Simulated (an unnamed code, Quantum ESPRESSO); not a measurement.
## HoHg: heat capacity C_V against temperature, fitted and tested on a withheld row

System: HoHg, 1 Ho and 1 Hg in the cell, space group Pm-3m. Cell as run: a = 3.631, b = 3.631, c = 3.631 Å, angles 90.0, 90.0, 90.0°, 2 atoms.

Method: DFT PBEsol, scalar-relativistic, plane waves, PseudoDojo norm-conserving, 4f in core pseudopotentials (Quantum ESPRESSO 7.5). Settings shared by all rows: cutoff 58 Ry, 8×8×8 k-mesh, Gaussian occupations, smearing width 0.02 Ry, 2×2×2 q-mesh, acoustic sum rule “crystal”, DOS mesh 12×12×12. The files freeze the 4f shell of Ho into the core, so its moment is left out. λ is 0.61 by Gaussian broadening on the dense mesh and 0.52 by the unnamed code's sums without a broadening; neither is converged in the meshes. These are harmonic frequencies at zero temperature: anharmonic shifts and linewidths and thermal expansion are left out. Spin-orbit coupling is left out, which can matter for the heavy elements here. The runs are without spin polarisation, although the cell has an odd electron count or an open d or f shell, so a magnetic state was not tested. The cutoff lies under the value recommended for these files.

Harmonic thermodynamic functions per atom, summed over the density of states scaled to three modes an atom; melting is ignored.

Computed values, one withheld:

| temperature (K) | heat capacity C_V (J/mol-atom/K) |
| --- | --- |
| 0 | 0.00 |
| 50 | 17.62 |
| 100 | 22.64 |
| 200 | ? |
| 300 | 24.67 |
| 400 | 24.79 |
| 500 | 24.84 |
| 600 | 24.87 |
| 700 | 24.89 |
| 800 | 24.90 |
| 900 | 24.91 |
| 1000 | 24.92 |

Q: What heat capacity C_V should the row at temperature = 200 K hold? Fit a suitable law to the other rows.

**Law.** At high temperature the harmonic heat capacity approaches 3R as C_V = 3R (1 − Θ²/20T² + b/T⁴), a parabola in 1/T², with Θ the second-moment Debye temperature. Only rows above 0.85 × 3R are used. In symbols, C_V = c0 + c1 w + c2 w², w = 10⁴/T², with heat capacity C_V in J/mol-atom/K.

**Fit.** Least squares on 9 rows gives c0 = 24.9401, c1 = -2.4484 and c2 = 0.14828.

| temperature (K) | w | computed | fit | computed − fit |
| --- | --- | --- | --- | --- |
| 100 | 1 | 22.64 | 22.640 | 0.000 |
| 300 | 0.11111 | 24.67 | 24.670 | 0.000 |
| 400 | 0.0625 | 24.79 | 24.788 | 0.002 |
| 500 | 0.04 | 24.84 | 24.842 | -0.002 |
| 600 | 0.027778 | 24.87 | 24.872 | -0.002 |
| 700 | 0.020408 | 24.89 | 24.890 | 0.000 |
| 800 | 0.015625 | 24.90 | 24.902 | -0.002 |
| 900 | 0.012346 | 24.91 | 24.910 | 0.000 |
| 1000 | 0.01 | 24.92 | 24.916 | 0.004 |

The intercept, 24.94, stands against 3R = 24.94 J/(mol K). From the linear term, Θ = √(−20 × 10⁴ c1 / c0) = 140 K.

**Prediction.** At temperature = 200 K, w = 0.25, so the law predicts 24.337 J/mol-atom/K. The computed value is 24.33 J/mol-atom/K, within one unit of its last digit of the prediction. The row lies between fitted rows, so this is an interpolation. The miss is of the size of the rounding of the printed values.

Measured cost of this study's runs, whether or not they are used above (PBEsol, HoHg, 2 atoms, k-mesh 8×8×8, cutoff 58 Ry, q-mesh 2×2×2), on shared hosts:

| program | run | hardware | wall time |
| --- | --- | --- | --- |
| Quantum ESPRESSO's ph.x | phonons by linear response | 4 MPI ranks of Arm Neoverse V2 | 11 min |
| Quantum ESPRESSO's matdyn.x | phonon density of states, Eliashberg function | 1 thread of Arm Neoverse V2 | 8.6 s |

Each time is that of one step. Some steps read the files of earlier runs, which need not all be listed here.

[Hosts, paths, dates, database ids (printed as entryN), source tags and the programs' standing remarks are cut or masked in the printed files.]
